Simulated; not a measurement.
# Mg_Ga (0) in a 72-atom cell of GaN (P6_3mc)

Wanted: the geometry of Mg_Ga at charge 0 in GaN (P6_3mc), and the states that it brings. We take a cell of 72 host atoms with 1 Ga taken out and 1 Mg put in.

Calculated with an electronic-structure code; plane-wave PAW DFT, r2SCAN; relaxation and single points of a defect supercell.

### Step 1. The structure

The cell holds 72 atoms: 35 Ga, 36 N and 1 Mg. Cell: a = 9.550 Å, b = 9.550 Å, c = 10.368 Å, α = 90.0°, β = 90.0°, γ = 120.0°. It derives from GaN (space group P6_3mc). Nearest the centre at fractional (0.444, 0.556, 0.500): Mg34 at 0.00 Å, N11 at 1.95 Å, N43 at 1.95 Å, N35 at 1.95 Å, N40 at 1.95 Å, Ga9 at 3.18 Å, Ga13 at 3.18 Å, Ga41 at 3.18 Å.

As a file:

```xyz
72
Lattice="9.5498 0.0000 0.0000 -4.7749 8.2704 0.0000 0.0000 0.0000 10.3677" Properties=species:S:1:pos:R:3 pbc="T T T"
Ga    1.5916    0.9189    2.5873
Ga    0.0000    1.8379    5.1792
N     1.5916    0.9189    4.5405
N     0.0000    1.8379    1.9486
Ga    1.5916    0.9189    7.7711
Ga    0.0000    1.8379   10.3630
N     1.5916    0.9189    9.7243
N     0.0000    1.8379    7.1324
Ga    0.0000    3.6757    2.5873
Ga   -1.5916    4.5947    5.1792
N     0.0000    3.6757    4.5405
N    -1.5916    4.5947    1.9486
Ga    0.0000    3.6757    7.7711
Ga   -1.5916    4.5947   10.3630
N     0.0000    3.6757    9.7243
N    -1.5916    4.5947    7.1324
Ga   -1.5916    6.4325    2.5873
Ga   -3.1833    7.3515    5.1792
N    -1.5916    6.4325    4.5405
N    -3.1833    7.3515    1.9486
Ga   -1.5916    6.4325    7.7711
Ga   -3.1833    7.3515   10.3630
N    -1.5916    6.4325    9.7243
N    -3.1833    7.3515    7.1324
Ga    4.7749    0.9189    2.5873
Ga    3.1833    1.8379    5.1792
N     4.7749    0.9189    4.5405
N     3.1833    1.8379    1.9486
Ga    4.7749    0.9189    7.7711
Ga    3.1833    1.8379   10.3630
N     4.7749    0.9189    9.7243
N     3.1833    1.8379    7.1324
Ga    3.1833    3.6757    2.5873
Mg    1.5916    4.5947    5.1792
N     3.1833    3.6757    4.5405
N     1.5916    4.5947    1.9486
Ga    3.1833    3.6757    7.7711
Ga    1.5916    4.5947   10.3630
N     3.1833    3.6757    9.7243
N     1.5916    4.5947    7.1324
Ga    1.5916    6.4325    2.5873
Ga    0.0000    7.3515    5.1792
N     1.5916    6.4325    4.5405
N     0.0000    7.3515    1.9486
Ga    1.5916    6.4325    7.7711
Ga    0.0000    7.3515   10.3630
N     1.5916    6.4325    9.7243
N     0.0000    7.3515    7.1324
Ga    7.9582    0.9189    2.5873
Ga    6.3665    1.8379    5.1792
N     7.9582    0.9189    4.5405
N     6.3665    1.8379    1.9486
Ga    7.9582    0.9189    7.7711
Ga    6.3665    1.8379   10.3630
N     7.9582    0.9189    9.7243
N     6.3665    1.8379    7.1324
Ga    6.3665    3.6757    2.5873
Ga    4.7749    4.5947    5.1792
N     6.3665    3.6757    4.5405
N     4.7749    4.5947    1.9486
Ga    6.3665    3.6757    7.7711
Ga    4.7749    4.5947   10.3630
N     6.3665    3.6757    9.7243
N     4.7749    4.5947    7.1324
Ga    4.7749    6.4325    2.5873
Ga    3.1833    7.3515    5.1792
N     4.7749    6.4325    4.5405
N     3.1833    7.3515    1.9486
Ga    4.7749    6.4325    7.7711
Ga    3.1833    7.3515   10.3630
N     4.7749    6.4325    9.7243
N     3.1833    7.3515    7.1324
```

Screening for the image-charge correction: ε∞ = (5.83, 5.83, 6.02), ε0 = (10.10, 10.10, 11.19), computed on the host (DFPT, PBEsol, on the r2SCAN cell), and a cell off the functional's own equilibrium shifts the ionic part.

The cell's shortest repeat is 9.5 Å.

The total moment is held at 1 μB.

### Step 2. Relaxing the atoms, r2SCAN

Random displacements of about 0.05 Å break the site symmetry at the start, so that the relaxation can reach a distorted minimum if there is one. Forces are taken at one point at (¼, ¼, ¼). The electron count is odd, so at least one spin is unpaired; this run locks the moment at 1 μB.

q0_M1.relax/input.yaml reads:

```yaml
crystal:
  lattice:
    - [9.54981763, 0.0, 0.0]
    - [-4.77490882, 8.27038467, 0.0]
    - [0.0, 0.0, 10.36766323]
  atoms:
    - { symbol: Ga, position: [0.22222222, 0.11111111, 0.24955312] }
    - { symbol: Ga, position: [0.11111111, 0.22222222, 0.49955312] }
    - { symbol: "N", position: [0.22222222, 0.11111111, 0.43794688] }
    - { symbol: "N", position: [0.11111111, 0.22222222, 0.18794688] }
    - { symbol: Ga, position: [0.22222222, 0.11111111, 0.74955312] }
    - { symbol: Ga, position: [0.11111111, 0.22222222, 0.99955312] }
    - { symbol: "N", position: [0.22222222, 0.11111111, 0.93794688] }
    - { symbol: "N", position: [0.11111111, 0.22222222, 0.68794688] }
    - { symbol: Ga, position: [0.22222222, 0.44444444, 0.24955312] }
    - { symbol: Ga, position: [0.11111111, 0.55555556, 0.49955312] }
    - { symbol: "N", position: [0.22222222, 0.44444444, 0.43794688] }
    - { symbol: "N", position: [0.11111111, 0.55555556, 0.18794688] }
    - { symbol: Ga, position: [0.22222222, 0.44444444, 0.74955312] }
    - { symbol: Ga, position: [0.11111111, 0.55555556, 0.99955312] }
    - { symbol: "N", position: [0.22222222, 0.44444444, 0.93794688] }
    - { symbol: "N", position: [0.11111111, 0.55555556, 0.68794688] }
    - { symbol: Ga, position: [0.22222222, 0.77777778, 0.24955312] }
    - { symbol: Ga, position: [0.11111111, 0.88888889, 0.49955312] }
    - { symbol: "N", position: [0.22222222, 0.77777778, 0.43794688] }
    - { symbol: "N", position: [0.11111111, 0.88888889, 0.18794688] }
    - { symbol: Ga, position: [0.22222222, 0.77777778, 0.74955312] }
    - { symbol: Ga, position: [0.11111111, 0.88888889, 0.99955312] }
    - { symbol: "N", position: [0.22222222, 0.77777778, 0.93794688] }
    - { symbol: "N", position: [0.11111111, 0.88888889, 0.68794688] }
    - { symbol: Ga, position: [0.55555556, 0.11111111, 0.24955312] }
    - { symbol: Ga, position: [0.44444444, 0.22222222, 0.49955312] }
    - { symbol: "N", position: [0.55555556, 0.11111111, 0.43794688] }
    - { symbol: "N", position: [0.44444444, 0.22222222, 0.18794688] }
    - { symbol: Ga, position: [0.55555556, 0.11111111, 0.74955312] }
    - { symbol: Ga, position: [0.44444444, 0.22222222, 0.99955312] }
    - { symbol: "N", position: [0.55555556, 0.11111111, 0.93794688] }
    - { symbol: "N", position: [0.44444444, 0.22222222, 0.68794688] }
    - { symbol: Ga, position: [0.55555556, 0.44444444, 0.24955312] }
    - { symbol: Mg, position: [0.44444444, 0.55555556, 0.49955312] }
    - { symbol: "N", position: [0.55555556, 0.44444444, 0.43794688] }
    - { symbol: "N", position: [0.44444444, 0.55555556, 0.18794688] }
    - { symbol: Ga, position: [0.55555556, 0.44444444, 0.74955312] }
    - { symbol: Ga, position: [0.44444444, 0.55555556, 0.99955312] }
    - { symbol: "N", position: [0.55555556, 0.44444444, 0.93794688] }
    - { symbol: "N", position: [0.44444444, 0.55555556, 0.68794688] }
    - { symbol: Ga, position: [0.55555556, 0.77777778, 0.24955312] }
    - { symbol: Ga, position: [0.44444444, 0.88888889, 0.49955312] }
    - { symbol: "N", position: [0.55555556, 0.77777778, 0.43794688] }
    - { symbol: "N", position: [0.44444444, 0.88888889, 0.18794688] }
    - { symbol: Ga, position: [0.55555556, 0.77777778, 0.74955312] }
    - { symbol: Ga, position: [0.44444444, 0.88888889, 0.99955312] }
    - { symbol: "N", position: [0.55555556, 0.77777778, 0.93794688] }
    - { symbol: "N", position: [0.44444444, 0.88888889, 0.68794688] }
    - { symbol: Ga, position: [0.88888889, 0.11111111, 0.24955312] }
    - { symbol: Ga, position: [0.77777778, 0.22222222, 0.49955312] }
    - { symbol: "N", position: [0.88888889, 0.11111111, 0.43794688] }
    - { symbol: "N", position: [0.77777778, 0.22222222, 0.18794688] }
    - { symbol: Ga, position: [0.88888889, 0.11111111, 0.74955312] }
    - { symbol: Ga, position: [0.77777778, 0.22222222, 0.99955312] }
    - { symbol: "N", position: [0.88888889, 0.11111111, 0.93794688] }
    - { symbol: "N", position: [0.77777778, 0.22222222, 0.68794688] }
    - { symbol: Ga, position: [0.88888889, 0.44444444, 0.24955312] }
    - { symbol: Ga, position: [0.77777778, 0.55555556, 0.49955312] }
    - { symbol: "N", position: [0.88888889, 0.44444444, 0.43794688] }
    - { symbol: "N", position: [0.77777778, 0.55555556, 0.18794688] }
    - { symbol: Ga, position: [0.88888889, 0.44444444, 0.74955312] }
    - { symbol: Ga, position: [0.77777778, 0.55555556, 0.99955312] }
    - { symbol: "N", position: [0.88888889, 0.44444444, 0.93794688] }
    - { symbol: "N", position: [0.77777778, 0.55555556, 0.68794688] }
    - { symbol: Ga, position: [0.88888889, 0.77777778, 0.24955312] }
    - { symbol: Ga, position: [0.77777778, 0.88888889, 0.49955312] }
    - { symbol: "N", position: [0.88888889, 0.77777778, 0.43794688] }
    - { symbol: "N", position: [0.77777778, 0.88888889, 0.18794688] }
    - { symbol: Ga, position: [0.88888889, 0.77777778, 0.74955312] }
    - { symbol: Ga, position: [0.77777778, 0.88888889, 0.99955312] }
    - { symbol: "N", position: [0.88888889, 0.77777778, 0.93794688] }
    - { symbol: "N", position: [0.77777778, 0.88888889, 0.68794688] }
  host:
    repeats: [3, 3, 2]
    atoms:
      - { symbol: Ga, position: [0.66666667, 0.33333333, 0.49910624] }
      - { symbol: Ga, position: [0.33333333, 0.66666667, 0.99910624] }
      - { symbol: "N", position: [0.66666667, 0.33333333, 0.87589376] }
      - { symbol: "N", position: [0.33333333, 0.66666667, 0.37589376] }
basis:
  ecutwfc: 500
  xc_grid: 2
hamiltonian:
  xc: r2scan
  pseudopotentials: { kind: paw, paw: { folder: soft_1 } }
kpoints:
  mp_grid: { grid: [1, 1, 1], shift: [0.25, 0.25, 0.25] }
magnetization:
  spin_polarized: true
  initial_magnetization: 1
  spin_locking: { lock_magnetization: hard }
scf:
  occupations: { method: fixed }
  max_iter: 60
output:
  forces: true
  charged_corrections:
    epsilon: [5.83, 5.83, 6.02]
    static_epsilon: [10.1, 10.1, 11.19]
    defect_position: [0.444444, 0.555556, 0.499553]
relax:
  f_tol: 0.02
  max_steps: 80
  random_displacement: { amplitude: 0.05, seed: 2151 }
checkpoint:
  write: "../q0_M1.relax.run"
  compress: false
  write_wavefunctions: true
  write_every: 100000
```

Command:

```sh
> dft run input.yaml --threads 8 --pin off --max-ram 15073MiB --backend cpu --events-out ev --progress --plain --runs-dir out
```

Numbers of over 12 decimals in the logs are rounded to 6 here.

What it wrote:

```text
[... repeated set-up lines and file paths are left out, and long positions are rounded to six places ...]
Warning: This run holds its total moment fixed (magnetization.spin_locking.lock_magnetization: hard) and mixes its density by anderson or broyden (scf.mixing.algorithm, typed or taken by auto). [...]
Engine: dft, aarch64-unknown-linux-gnu
Pseudopotentials: kind: paw
Pseudopotential: Ga, paw, valence charge 13, recommended cutoff 500 eV (meta_gga), soft_1/Ga.paw
Pseudopotential: N, paw, valence charge 5, recommended cutoff 500 eV (meta_gga), soft_1/N.paw
Pseudopotential: Mg, paw, valence charge 10, recommended cutoff 500 eV (meta_gga), soft_1/Mg.paw
Functional definition: r2SCAN
  parameter k0 = 0.174
  parameter k1 = 0.065
  parameter a1 = 4.9479
  exchange = r2scan_x(k0 = k0, k1 = k1, a1 = a1)
  correlation = r2scan_c
Crystal: 72 atoms, lattice volume = 818.845 Å³
Basis set: ecut = 500 eV, 20899 PW (Γ), exchange–correlation on 144×144×160 points (8 copies of the dense FFT grid, shifted against one another)
Bands: 395, of which v1, the nominal top of the filled ones, is band 323 counted from 1 (322 counted from 0)
Symmetry: 1 space group operations
k-points: 1
Non-local potential: Ga, projectors of the file, l = 0: 2, l = 1: 2, l = 2: 3, l = 3: 1
Non-local potential: N, projectors of the file, l = 0: 2, l = 1: 2, l = 2: 1
Non-local potential: Mg, projectors of the file, l = 0: 3, l = 1: 2, l = 2: 1
PAW form: soft (Blöchl's): semilocal exchange-correlation on the pseudo side does not see the compensation charge
PAW frozen core: Ga, regenerated for the run's functional (the file was generated under x = pbe(κ = 0.804, μ = 0.219515), c = pbe(β = 0.066725))
PAW frozen core: N, regenerated for the run's functional (the file was generated under x = pbe(κ = 0.804, μ = 0.219515), c = pbe(β = 0.066725))
PAW frozen core: Mg, regenerated for the run's functional (the file was generated under x = pbe(κ = 0.804, μ = 0.219515), c = pbe(β = 0.066725))
PAW one-centre angular grid: Ga, 590 points (default); XC on 160 Gauss nodes
PAW one-centre angular grid: N, 302 points (default); XC on 160 Gauss nodes
PAW one-centre angular grid: Mg, 302 points (default); XC on 224 Gauss nodes
Initial density: superposition of atomic densities (chi_scale 0.1, normalization cell, long waves kept (reshape's long-wave potential 0.09 eV rms))
Starting moments: Σ|m| = 1 μB on 72 of 72 sites
Initial wavefunctions: pseudopotential atomic-orbital guess
Functional: x = r2scan, c = r2scan; τ floored in thin density (d = 2e-4 eV/Å³)
SCF iter   1: F=—  HF=-148501.721574 eV  |F-HF|=—  |Δ(HF+E_count)|=         —  Δρ=5.77e-2 (↑5.74e-2 ↓5.77e-2)  dr2=9.00e1  dr2_τ=2.55e0  dr2_m=2.96e-2  M=1.000 μB ∫|m|=1.034 μB  β_m=1.20  ethr=3.10e-3  ⟨swp⟩=4.0  Hψ=2069  notcnv=0  defer=136
preconditioner: auto → Resta (q_TF=auto, 2.622 Å⁻¹)  ε∞=4.4  [insulator: Δε(μ)=0.048 eV  Ē_g=17.784 eV  n_scr=236 (ndim 8)  ℏωp=32.8 eV  f_vac=0.000  ε∞_Penn≈4.4]
spin=Collinear: Resta preconditioning applied to the charge; magnetization (m = ρ↑ − ρ↓) channel mixes plain (no charge-response kernel on spin).
SCF iter   2: F=—  HF=-148486.984826 eV  |F-HF|=—  |Δ(HF+E_count)|=    1.47e1  Δρ=3.68e-2 (↑3.68e-2 ↓3.64e-2)  dr2=3.22e1  dr2_τ=1.31e-1  dr2_m=3.03e-3  M=1.000 μB ∫|m|=1.224 μB  β_m=1.20  ethr=3.10e-3  ⟨swp⟩=2.0  Hψ=1491  notcnv=0  defer=137  κ⁻¹=1.0e0(r=1)
SCF iter   3: F=—  HF=-148484.468060 eV  |F-HF|=—  |Δ(HF+E_count)|=    2.52e0  Δρ=1.73e-2 (↑1.66e-2 ↓1.73e-2)  dr2=5.20e0  dr2_τ=3.19e-2  dr2_m=1.75e-2  M=1.000 μB ∫|m|=1.311 μB  β_m=1.20  ethr=3.10e-3  ⟨swp⟩=2.0  Hψ=1297  notcnv=0  defer=135  κ⁻¹=7.7e-2(r=2)
SCF iter   4: F=—  HF=-148484.445512 eV  |F-HF|=—  |Δ(HF+E_count)|=   2.25e-2  Δρ=9.72e-3 (↑9.72e-3 ↓9.62e-3)  dr2=1.75e0  dr2_τ=1.64e-2  dr2_m=2.92e-3  M=1.000 μB ∫|m|=1.262 μB  β_m=1.20  ethr=8.06e-4  ⟨swp⟩=2.0  Hψ=872  notcnv=0  defer=138  κ⁻¹=1.3e-2(r=3)
SCF iter   5: F=—  HF=-148484.389377 eV  |F-HF|=—  |Δ(HF+E_count)|=   5.61e-2  Δρ=3.46e-3 (↑2.65e-3 ↓3.46e-3)  dr2=2.65e-1  dr2_τ=2.78e-3  dr2_m=1.01e-2  M=1.000 μB ∫|m|=1.245 μB  β_m=1.20  ethr=2.72e-4  ⟨swp⟩=2.0  Hψ=1232  notcnv=0  defer=140  κ⁻¹=1.3e-3(r=4)
SCF iter   6: F=—  HF=-148484.409281 eV  |F-HF|=—  |Δ(HF+E_count)|=   1.99e-2  Δρ=2.01e-3 (↑1.97e-3 ↓2.01e-3)  dr2=9.80e-2  dr2_τ=8.73e-4  dr2_m=3.58e-4  M=1.000 μB ∫|m|=1.240 μB  β_m=1.20  ethr=4.11e-5  ⟨swp⟩=2.0  Hψ=1234  notcnv=0  defer=141  κ⁻¹=1.3e-3(r=5)
SCF iter   7: F=—  HF=-148484.439639 eV  |F-HF|=—  |Δ(HF+E_count)|=   3.04e-2  Δρ=1.49e-3 (↑1.32e-3 ↓1.49e-3)  dr2=3.47e-2  dr2_τ=3.34e-4  dr2_m=1.66e-3  M=1.000 μB ∫|m|=1.246 μB  β_m=1.20  ethr=1.52e-5  ⟨swp⟩=2.5  Hψ=1269  notcnv=0  defer=141  κ⁻¹=1.5e-4(r=6)
SCF iter   8: F=—  HF=-148484.446723 eV  |F-HF|=—  |Δ(HF+E_count)|=   7.08e-3  Δρ=1.05e-3 (↑9.46e-4 ↓1.05e-3)  dr2=1.55e-2  dr2_τ=8.58e-5  dr2_m=9.86e-5  M=1.000 μB ∫|m|=1.241 μB  β_m=1.20  ethr=5.38e-6  ⟨swp⟩=2.0  Hψ=1234  notcnv=0  defer=141  κ⁻¹=9.8e-5(r=7)
SCF iter   9: F=—  HF=-148484.452951 eV  |F-HF|=—  |Δ(HF+E_count)|=   6.23e-3  Δρ=4.62e-4 (↑4.47e-4 ↓4.62e-4)  dr2=3.61e-3  dr2_τ=5.35e-5  dr2_m=3.15e-4  M=1.000 μB ∫|m|=1.243 μB  β_m=1.20  ethr=2.40e-6  ⟨swp⟩=2.0  Hψ=1253  notcnv=0  defer=141  κ⁻¹=3.3e-5(r=8)
[...]
relax step   2: F+E_penalty+E_count = -148485.83448850 eV  Δ(F+E_penalty+E_count) = -1.380e0 eV  max|allowed force component| = 1.048e0 eV/Å  Δτ_max = 0.0640 Å  (10 SCF iters, dr2 threshold 1.00e-4 eV, accepted)
relax step   3: F+E_penalty+E_count = -148486.37365017 eV  Δ(F+E_penalty+E_count) = -5.392e-1 eV  max|allowed force component| = 3.552e-1 eV/Å  Δτ_max = 0.0695 Å  (10 SCF iters, dr2 threshold 6.87e-5 eV, accepted)
relax step   4: F+E_penalty+E_count = -148486.37706288 eV  Δ(F+E_penalty+E_count) = -3.413e-3 eV  max|allowed force component| = 3.029e-1 eV/Å  Δτ_max = 0.0413 Å  (9 SCF iters, dr2 threshold 1.45e-5 eV, accepted)
relax step   5: F+E_penalty+E_count = -148486.38491682 eV  Δ(F+E_penalty+E_count) = -7.854e-3 eV  max|allowed force component| = 1.227e-2 eV/Å  Δτ_max = 0.0204 Å  (8 SCF iters, dr2 threshold 1.05e-5 eV, accepted)
[...]
relax step   6: F+E_penalty+E_count = -148486.38491727 eV  Δ(F+E_penalty+E_count) = -4.466e-7 eV  max|allowed force component| = 1.186e-2 eV/Å  Δτ_max = 0.0000 Å  (6 SCF iters, accepted)
NSCF: frozen V_eff on 1 k-points
the band table was solved once a step of the walk had ended and its energy, with any forces and stress, was formed, with the checks that follow a solve (2957 applications of the Hamiltonian). They found nothing against the state; [...]
iter 1 solved again at ethr=1.00e-12 eV; its pass at ethr=3.10e-3 eV (dr2=4.27e-9 eV) is discarded
SCF iter   1: F=—  HF=-148486.384917 eV  |F-HF|=—  |Δ(HF+E_count)|=         —  Δρ=4.96e-7 (↑4.65e-7 ↓4.96e-7)  dr2=4.26e-9  dr2_τ=2.03e-11  dr2_m=5.67e-11  M=1.000 μB ∫|m|=1.242 μB  β_m=1.20  ethr=1.00e-12  ⟨swp⟩=2.0  Hψ=2840  notcnv=0
SCF iter   2: F=-148486.384917 eV  HF=-148486.384917 eV  |F-HF|=5.82e-11  |Δ(HF+E_count)|=  5.82e-11  Δρ=3.53e-7 (↑3.53e-7 ↓3.49e-7)  dr2=2.57e-9  dr2_τ=7.57e-12  dr2_m=3.73e-12  M=1.000 μB ∫|m|=1.242 μB  ethr=1.00e-12  ⟨swp⟩=2.0  Hψ=1164  notcnv=0
SCF 7 converged in 2 iterations: F = -148486.384917 eV  dr2 = 2.57e-9
NSCF: frozen V_eff on 1 k-points
the band table was solved once a step of the walk had ended and its energy, with any forces and stress, was formed, with the checks that follow a solve (2237 applications of the Hamiltonian). They found nothing against the state; [...]
SCF converged after 2 iterations
Stability not checked: this state was not tested for a lower state beside it, because the mixer in use, unlike msr1, does not test its closes by its own steps (another_mixer; see scf.mixing.algorithm and scf.lower_state_search)
Magnetization: 1.0000 μB (323.0000 up, 322.0000 down)
Absolute magnetization: 1.2437 μB (∫|ρ↑−ρ↓|, with the PAW one-centre terms)
Spin contamination: 0.0025 ħ² per cell (⟨S²⟩ above its minimum at these occupations)
Per-site moments (μB) at R_I (Å): [(0.000188362, 0.801604), (0.000822353, 0.786749), (0.021411, 0.801902), [... 69 left out ...]
Free energy (F): -148486.384917 eV
Harris-Foulkes:  -148486.384917 eV  (|F-HF|=5.82e-11)
Internal energy: -148486.384917 eV  (E = F + TS)
E sigma→0 (E₀):  -148486.384917 eV
Fermi energy:    9.086682 (↑ 9.049528, ↓ 9.086682) eV
--- Per-component energies (eV) ---
  E_band       = -877.448081
  E_kinetic    = 8617.159344
  E_local      = -51464.963963  (includes V_loc(G=0)·N_el)
  E_nonlocal   = -1625.630074
  E_hartree    = 32122.581438
  E_xc         = -4141.171301
  E_vxc        = -5023.690491  (∫ρ·V_xc dr)
  E_paw        = -75382.083809  (= ΣΔE_a)
  E_vpaw       = -15900.134573  (= ΣTr[D̂ρ^β])
  E_aug_tail   = 0.000831  (compensation charges beyond the density's cutoff)
  E_vtau       = 274.648252  (kinetic-family band-sum trace: ∫τ·v_τ [+ j·A + Jᵃ·Aᵃ] dr)
  E_ewald      = -56588.329556
  E_core_change = -23.947828  (= ΣΔE_core)
  E_smearing   = -0.000000  (= −TS)
  E_closure    = 0.000000  (closes the sum)
  Σ components = -148486.384917   (vs F -148486.384917, Δ=0.00e0)
--- Forces (eV/Å), atoms counted from 1 ---
  atom   1  Ga    -0.00203639    -0.00316099    -0.00206327
  atom   2  Ga     0.00337421    -0.00282687     0.00049780
  [... 6 atoms left out ...]
  atom   9  Ga    -0.00139175     0.00065421    -0.00337327
  [... 1 atom left out ...]
  atom  11  N      0.00297843     0.00212601    -0.00598543
  [... 1 atom left out ...]
  atom  13  Ga     0.00179146    -0.00010310     0.00232312
  [... 19 atoms left out ...]
  atom  33  Ga    -0.00565377     0.00057861    -0.00263426
  atom  34  Mg    -0.00789685     0.01186844     0.00029612
  atom  35  N      0.01109294    -0.00382789    -0.00277759
  [... 4 atoms left out ...]
  atom  40  N      0.00702770    -0.00547751     0.00726188
  atom  41  Ga    -0.00291332     0.00049889    -0.00123199
  [... 1 atom left out ...]
  atom  43  N      0.00163312    -0.01154927    -0.00275243
  [... 1 atom left out ...]
  atom  45  Ga    -0.00141719     0.00207264     0.00040910
  [... 27 atoms left out ...]
  max |Σ_I F_I| component: 7.99e-3 eV/Å
--- Band table (eV) ---
  k-point 0 ↑: bands = ["-66.1342", "-31.2668", "-31.2509", "-31.2394", [... 387 left out ...] "18.4923", "18.5807", "18.8076", "18.8728"]
  k-point 0 ↓: bands = ["-66.1317", "-31.2595", "-31.2472", "-31.2376", [... 387 left out ...] "18.5171", "18.5922", "18.8166", "18.8846"]
--- Relaxed structure (6 steps of the walk, 6 accepted, 0 SCFs on fresh bases) ---
  F+E_penalty+E_count = -148486.38491727 eV   max|allowed force component| = 1.186e-2 eV/Å
  atoms:
    - { symbol: Ga, position: [0.222075, 0.109949, 0.249795] }
    - { symbol: Ga, position: [0.110075, 0.222945, 0.499603] }
    [... 6 atoms left out ...]
    - { symbol: Ga, position: [0.220705, 0.442176, 0.250353] }
    [... 1 atom left out ...]
    - { symbol: N, position: [0.211538, 0.438670, 0.434839] }
    [... 1 atom left out ...]
    - { symbol: Ga, position: [0.224228, 0.444054, 0.750502] }
    [... 19 atoms left out ...]
    - { symbol: Ga, position: [0.556575, 0.442348, 0.249286] }
    - { symbol: Mg, position: [0.443496, 0.555360, 0.499132] }
    - { symbol: N, position: [0.561201, 0.437634, 0.434506] }
    [... 4 atoms left out ...]
    - { symbol: N, position: [0.444754, 0.554444, 0.694970] }
    - { symbol: Ga, position: [0.556842, 0.778250, 0.250270] }
    [... 1 atom left out ...]
    - { symbol: N, position: [0.560260, 0.787545, 0.434836] }
    [... 1 atom left out ...]
    - { symbol: Ga, position: [0.555130, 0.774905, 0.750509] }
    [... 27 atoms left out ...]
```

Wall time 4.9 min (8 threads of Arm Neoverse V1, shared host); peak memory 5 GiB; 38 min of CPU time.

[end of part 1 of 2]

[Logs are printed without paths, hosts, clocks, repeated set-up lines and the standing remarks that a program may print on its own settings, such as how far it seeks lower states.]

[Hosts, paths, dates, database ids (printed as entryN), source tags and the programs' standing remarks are cut or masked in the printed files.]

[A defect's name tells the site on which it was built; relaxed atoms can leave that site.]

[For some hosts the program warned that the k-mesh of the response run may be too coarse for force constants and the static dielectric constant; such warnings are not shown here.]
